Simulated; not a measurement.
SrBiClO2 sheet (P4mm):

```
Bi Sr Cl O
1.0
     5.65677    0.00000    0.00000
     8.48516    2.82839    0.00000
     0.00000    0.00000   32.05420
Bi Sr Cl O
1 1 1 2
Cartesian
  0.0000 0.0000 8.1462
  2.8284 0.0000 10.6635
  0.0000 0.0000 11.8682
  7.0710 1.4142 9.0736
  4.2426 1.4142 9.0736
```

Q: How large are the leading components of χ(2) far below the gap, by density functional theory with PBE, without spin-orbit coupling?

A: By program:

| component | unnamed code, PBE, with local fields (nm·pm/V) |
| --- | --- |
| xxz | 8.7 |
| yyz | 8.7 |
| zzz | 1.9 |

Sizes are given without sign. The space group P4mm has no centre of inversion. A semilocal gap that is too small makes χ(2) too large.

Cells made by substitution are models, which may or may not match a known phase.

Measured cost of the runs behind these results (PBE, SrBiClO2, 5 atoms, k-mesh 15×15×1, cutoff 420 eV), all on 4 threads of AMD EPYC 9R45 (Zen 5), shared host:

| run | wall time |
| --- | --- |
| cell relaxation | 34 s |
| SCF and bands | 14 s |
| dielectric response | 8.6 min |

[Logs are printed without paths, hosts, clocks, repeated set-up lines and the standing remarks that a program may print on its own settings, such as how far it seeks lower states.]
